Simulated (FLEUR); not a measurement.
**Fixed-spin-moment curve of HRh with FLEUR**

How stiff is the moment of HRh, and are there other minima?

Program: FLEUR MaX-R8.1. Level of theory: PBEsol; all-electron FLAPW, Dirac cores, scalar-relativistic bands. Results are calculated unless marked as measured.

Most raw output is cut from this account.

**1. The structure**

The structure is cubic, space group Fm-3m (No. 225). Conventional cell: a = 4.025 Å, b = 4.025 Å, c = 4.025 Å, α = 90.00°, β = 90.00°, γ = 90.00°. Nearest to H lie 6 Rh at 2.01 Å. Nearest to Rh lie 6 H at 2.01 Å. Farther neighbours are not listed.

Coordinates:

```xyz
2
Lattice="0.0000 2.0125 2.0125 2.0125 0.0000 2.0125 2.0125 2.0125 0.0000" Properties=species:S:1:pos:R:3 pbc="T T T"
H     2.0125    2.0125    2.0125
Rh    0.0000    0.0000    0.0000
```

The cell comes from a database of computed structures and need not be the stable phase.

**2. The free run**

The free run tells which range of moments is worth scanning.

inpgen writes inp.xml from crystal.txt; cutoffs, mixing, functional, smearing and local orbitals are then set in the file. The k list default-1 (kpts.xml, not shown) is a Γ-centred 12×12×12 mesh; where the ranks do not divide the number of points, some are split in two of half the weight.

inp.xml

```
<?xml version="1.0" encoding="UTF-8" standalone="no"?>
<fleurInput fleurInputVersion="0.39">
   <comment>
      HRh
   </comment>
   <calculationSetup>
      <cutoffs Kmax="4.02" Gmax="12.1" GmaxXC="12.1" numbands="0"/>
      <scfLoop itmax="90" minDistance="0.00002" maxIterBroyd="15" imix="Anderson" alpha="0.05" precondParam="0.0" spinf="2.0" sdNocoIR="T"/>
      <coreElectrons ctail="T" frcor="F" kcrel="0" coretail_lmax="0"/>
      <xcFunctional name="PBEs" relativisticCorrections="F"/>
      <magnetism jspins="2"/>
      <soc l_soc="F" theta="0.0" phi="0.0" spav="F"/>
      <expertModes spex="0" secvar="F"/>
      <geometryOptimization l_f="F" forcealpha="1.0" forcemix="BFGS" epsdisp="0.00001" epsforce="0.00001"/>
      <ldaU l_linMix="F" mixParam="0.05" spinf="1.0"/>
   </calculationSetup>
   <cell>
      <bzIntegration valenceElectrons="16.0" mode="hist" fermiSmearingEnergy="0.00110248">
         <kPointListSelection listName="default-1"/>
         <xi:include xmlns:xi="http://www.w3.org/2001/XInclude" href="kpts.xml"> </xi:include>
      </bzIntegration>
      <xi:include xmlns:xi="http://www.w3.org/2001/XInclude" href="sym.xml"> </xi:include>
      <bulkLattice scale="1.0">
         <bravaisMatrix>
            <row-1>    0.0000000000000000     3.8030339181432549     3.8030339181432549</row-1>
            <row-2>    3.8030339181432549     0.0000000000000000     3.8030339181432549</row-2>
            <row-3>    3.8030339181432549     3.8030339181432549     0.0000000000000000</row-3>
         </bravaisMatrix>
      </bulkLattice>
   </cell>
   <atomSpecies>
      <species name="Hydrogen (H)" element="H" atomicNumber="1">
         <mtSphere radius="1.12" gridPoints="371" logIncrement="0.022"/>
         <atomicCutoffs lmax="6" lnonsphr="4"/>
         <electronConfig flipSpins="F">
            <coreConfig></coreConfig>
            <valenceConfig>(1s1/2)</valenceConfig>
            <stateOccupation state="(1s1/2)" spinUp="0.500000" spinDown="0.500000"/>
         </electronConfig>
         <energyParameters s="1" p="2" d="3" f="4"/>
      </species>
      <species name="Rhodium (R1.001" element="Rh" atomicNumber="45">
         <mtSphere radius="2.58" gridPoints="853" logIncrement="0.015"/>
         <atomicCutoffs lmax="10" lnonsphr="8"/>
         <electronConfig flipSpins="F">
            <coreConfig>(1s1/2) (2s1/2) (2p1/2) (2p3/2) (3s1/2) (3p1/2) (3p3/2) (4s1/2) (3d3/2) (3d5/2)</coreConfig>
            <valenceConfig>(4p1/2) (4p3/2) (5s1/2) (4d3/2) (4d5/2)</valenceConfig>
            <stateOccupation state="(5s1/2)" spinUp="0.5" spinDown="0.5"/>
            <stateOccupation state="(4d3/2)" spinUp="1.6" spinDown="1.6"/>
            <stateOccupation state="(4d5/2)" spinUp="2.9005" spinDown="1.8995"/>
         </electronConfig>
         <energyParameters s="5" p="5" d="4" f="4"/>
         <lo type="SCLO" l="1" n="4" eDeriv="0"/>
      </species>
   </atomSpecies>
   <atomGroups>
      <atomGroup species="Hydrogen (H)">
         <relPos label="                   1">1.000/2.000 1.000/2.000 1.000/2.000</relPos>
         <force calculate="T" relaxXYZ="TTT"/>
      </atomGroup>
      <atomGroup species="Rhodium (R1.001">
         <relPos label="                   2">.0000000000 .0000000000 .0000000000</relPos>
         <force calculate="T" relaxXYZ="TTT"/>
      </atomGroup>
   </atomGroups>
   <output dos="F" band="F" slice="F">
      <bandDOS minEnergy="-.5*Htr" maxEnergy="0.5*Htr" sigma="0.015" storeEVData="T"/>
      <plotting iplot="0" polar="F">
         <plot TwoD="T" vec1="  1.0  0.0  0.0" vec2="  0.0  1.0  0.0" vec3="  0.0  0.0  1.0" zero="  0.0  0.0  0.0" file="plot"/>
      </plotting>
      <moessbauerParams electricFieldGradient="F" isomerShift="F" coreHyperfine="F" valenceHyperfine="F"/>
   </output>
</fleurInput>
```

crystal.txt

```
HRh
&input film=F cartesian=F /
0.00000000000  2.01247888180  2.01247888180
2.01247888180  0.00000000000  2.01247888180
2.01247888180  2.01247888180  0.00000000000
1.8897261246
1.0 1.0 1.0

2
1 0.50000000000  0.50000000000  0.50000000000
45 0.00000000000  0.00000000000  0.00000000000 : 1.001

&kpt div1=12 div2=12 div3=12 gamma=T /
```

Command:

```bash
OMP_NUM_THREADS=1 inpgen -f crystal.txt > inpgen.log  # inp.xml is then edited as shown
OMP_NUM_THREADS=1 mpirun -n 4 fleur_MPI > fleur.log
```

The job ended after 40 s (4 MPI ranks of Intel Xeon Platinum 8259CL at 2.50GHz (Skylake/Cascade Lake), shared host; peak memory 0.26 GiB).

Read from the output:

```
free energy                                                       : -130165.3305 eV
program's band gap on this mesh (in a metal only a level spacing) : 9.25e-4 eV
final state                                                       : non-magnetic
```

After 50 cycles the seed has died away: no moment is left.

**3. No spin polarisation**

inp.xml: that of step 2 with these lines changed.

```diff
@@ -10,3 +10,3 @@
       <xcFunctional name="PBEs" relativisticCorrections="F"/>
-      <magnetism jspins="2"/>
+      <magnetism jspins="1"/>
       <soc l_soc="F" theta="0.0" phi="0.0" spav="F"/>
@@ -41,3 +41,3 @@
       </species>
-      <species name="Rhodium (R1.001" element="Rh" atomicNumber="45">
+      <species name="Rhodium (Rh)" element="Rh" atomicNumber="45">
          <mtSphere radius="2.58" gridPoints="853" logIncrement="0.015"/>
@@ -47,5 +47,5 @@
             <valenceConfig>(4p1/2) (4p3/2) (5s1/2) (4d3/2) (4d5/2)</valenceConfig>
-            <stateOccupation state="(5s1/2)" spinUp="0.5" spinDown="0.5"/>
-            <stateOccupation state="(4d3/2)" spinUp="1.6" spinDown="1.6"/>
-            <stateOccupation state="(4d5/2)" spinUp="2.9005" spinDown="1.8995"/>
+            <stateOccupation state="(5s1/2)" spinUp="0.500000" spinDown="0.500000"/>
+            <stateOccupation state="(4d3/2)" spinUp="1.600000" spinDown="1.600000"/>
+            <stateOccupation state="(4d5/2)" spinUp="2.400000" spinDown="2.400000"/>
          </electronConfig>
@@ -60,3 +60,3 @@
       </atomGroup>
-      <atomGroup species="Rhodium (R1.001">
+      <atomGroup species="Rhodium (Rh)">
          <relPos label="                   2">.0000000000 .0000000000 .0000000000</relPos>
```

crystal.txt: that of step 2 with these lines changed.

```diff
@@ -10,3 +10,3 @@
 1 0.50000000000  0.50000000000  0.50000000000
-45 0.00000000000  0.00000000000  0.00000000000 : 1.001
+45 0.00000000000  0.00000000000  0.00000000000
```

Run time: 8.9 s. Hardware: 4 MPI ranks; peak memory 0.24 GiB.

This step gave:

```yaml
free_energy: -130165.3305 eV
program_s_band_gap_on_this_mesh_in_a_metal_only_a_level_spacing: 9.41e-4 eV
final_state: non-magnetic (no spin polarisation)
```

Its energy lies +0.0 meV a cell from the free run's.

**4. Moment fixed at 0.1 μB**

Two Fermi energies hold the total moment; the run starts from the free run's density.

inp.xml: that of step 3 with these lines changed.

```diff
@@ -10,3 +10,3 @@
       <xcFunctional name="PBEs" relativisticCorrections="F"/>
-      <magnetism jspins="1"/>
+      <magnetism jspins="2" fixed_moment="0.1"/>
       <soc l_soc="F" theta="0.0" phi="0.0" spav="F"/>
@@ -41,3 +41,3 @@
       </species>
-      <species name="Rhodium (Rh)" element="Rh" atomicNumber="45">
+      <species name="Rhodium (R1.001" element="Rh" atomicNumber="45">
          <mtSphere radius="2.58" gridPoints="853" logIncrement="0.015"/>
@@ -47,5 +47,5 @@
             <valenceConfig>(4p1/2) (4p3/2) (5s1/2) (4d3/2) (4d5/2)</valenceConfig>
-            <stateOccupation state="(5s1/2)" spinUp="0.500000" spinDown="0.500000"/>
-            <stateOccupation state="(4d3/2)" spinUp="1.600000" spinDown="1.600000"/>
-            <stateOccupation state="(4d5/2)" spinUp="2.400000" spinDown="2.400000"/>
+            <stateOccupation state="(5s1/2)" spinUp="0.5" spinDown="0.5"/>
+            <stateOccupation state="(4d3/2)" spinUp="1.6" spinDown="1.6"/>
+            <stateOccupation state="(4d5/2)" spinUp="2.9005" spinDown="1.8995"/>
          </electronConfig>
@@ -60,3 +60,3 @@
       </atomGroup>
-      <atomGroup species="Rhodium (Rh)">
+      <atomGroup species="Rhodium (R1.001">
          <relPos label="                   2">.0000000000 .0000000000 .0000000000</relPos>
```

Command:

```bash
OMP_NUM_THREADS=1 mpirun -n 4 fleur_MPI > fleur.log
```

The job ended after 11 s (4 MPI ranks; peak memory 0.26 GiB).

Read from the output:

```
magnetization : 0.1 μB
```

Its energy lies +0.0 meV a cell from the free run's.

**5. Moment fixed at 0.2 μB**

inp.xml: that of step 4 with these lines changed.

```diff
@@ -10,3 +10,3 @@
       <xcFunctional name="PBEs" relativisticCorrections="F"/>
-      <magnetism jspins="2" fixed_moment="0.1"/>
+      <magnetism jspins="2" fixed_moment="0.2"/>
       <soc l_soc="F" theta="0.0" phi="0.0" spav="F"/>
```

Elapsed: 11 s, on 4 MPI ranks; peak memory 0.26 GiB.

This step gave:

```
magnetization : 0.2 μB
```

Its energy lies +0.2 meV a cell from the free run's.

**6. Moment fixed at 0.3 μB**

inp.xml: that of step 5 with these lines changed.

```diff
@@ -10,3 +10,3 @@
       <xcFunctional name="PBEs" relativisticCorrections="F"/>
-      <magnetism jspins="2" fixed_moment="0.2"/>
+      <magnetism jspins="2" fixed_moment="0.3"/>
       <soc l_soc="F" theta="0.0" phi="0.0" spav="F"/>
```

It took 11 s on 4 MPI ranks; peak memory 0.26 GiB.

Numbers from this step:

```
magnetization : 0.3 μB
```

Its energy lies +0.8 meV a cell from the free run's.

**7. A faulty input**

A slip in the input shows what the program catches and what it lets pass.

inp.xml: that of step 2 with these lines changed.

```diff
@@ -7,3 +7,3 @@
       <cutoffs Kmax="4.02" Gmax="12.1" GmaxXC="12.1" numbands="0"/>
-      <scfLoop itmax="90" minDistance="0.00002" maxIterBroyd="15" imix="Anderson" alpha="0.05" precondParam="0.0" spinf="2.0" sdNocoIR="T"/>
+      <scfLoop itmax="75" minDistance="0.00002" maxIterBroyd="15" imix="Anderson" alpha="0.05" precondParam="0.0" spinf="2.0" sdNocoIR="T"/>
       <coreElectrons ctail="T" frcor="F" kcrel="0" coretail_lmax="0"/>
@@ -18,3 +18,3 @@
       <bzIntegration valenceElectrons="16.0" mode="hist" fermiSmearingEnergy="0.00110248">
-         <kPointListSelection listName="default-1"/>
+         <kPointListSelection listName="mesh"/>
          <xi:include xmlns:xi="http://www.w3.org/2001/XInclude" href="kpts.xml"> </xi:include>
```

crystal.txt is that of step 2.

Command:

```bash
OMP_NUM_THREADS=1 inpgen -f crystal.txt > inpgen.log  # inp.xml is then edited as shown
OMP_NUM_THREADS=4 fleur_MPI > fleur.log
```

Elapsed: 2.6 s, on 1 MPI rank; peak memory 0.08 GiB.

The program refused the input before any cycle.

The program's message: “No kPointList named: mesh found.”

The fault in the input: a k list that isn't there.

listName must name a list in kpts.xml.

**8. E(M)**

The other moments were run in the same way.

Energy over the lowest against total spin moment:

| total spin moment (μB a cell) | energy over the lowest (meV a cell) |
| --- | --- |
| 0.000 | 5.0e-4 |
| 0.000 | 0 |
| 0.100 | 0.0331 |
| 0.200 | 0.189 |
| 0.300 | 0.840 |
| 0.400 | 2.78 |
| 0.500 | 6.18 |
| 0.600 | 10.5 |

Table of moment, largest sphere moment by total spin moment:

```csv
total spin moment (μB a cell),"moment, largest sphere moment (μB)"
0.000,0
0.000,2.0e-5
0.100,0.103
0.200,0.205
0.300,0.307
0.400,0.408
0.500,0.510
0.600,0.611
```

**9. Results**

| Item | Value |
| --- | --- |
| moment of the free run | 2.1e-5 μB a cell |
| moment of the lowest point | 2.1e-5 μB a cell |
| energy of the spinless run | 5.0e-4 meV a cell over the lowest |

**Reading.** The curve is lowest at zero moment. The free run fell to the same state without moments. Opposed orders, which also have no total moment, were not run.

[Logs and program files are shortened in this print: banners, set-up blocks, solver, clock and traceback lines can be left out without a mark of their own.]

[Logs are printed without paths, hosts, clocks, repeated set-up lines and the standing remarks that a program may print on its own settings, such as how far it seeks lower states.]

[Hosts, paths, dates, database ids (printed as entryN), source tags and the programs' standing remarks are cut or masked in the printed files.]

[Where a cell is said to come from a database of computed structures, the database is the Materials Project.]
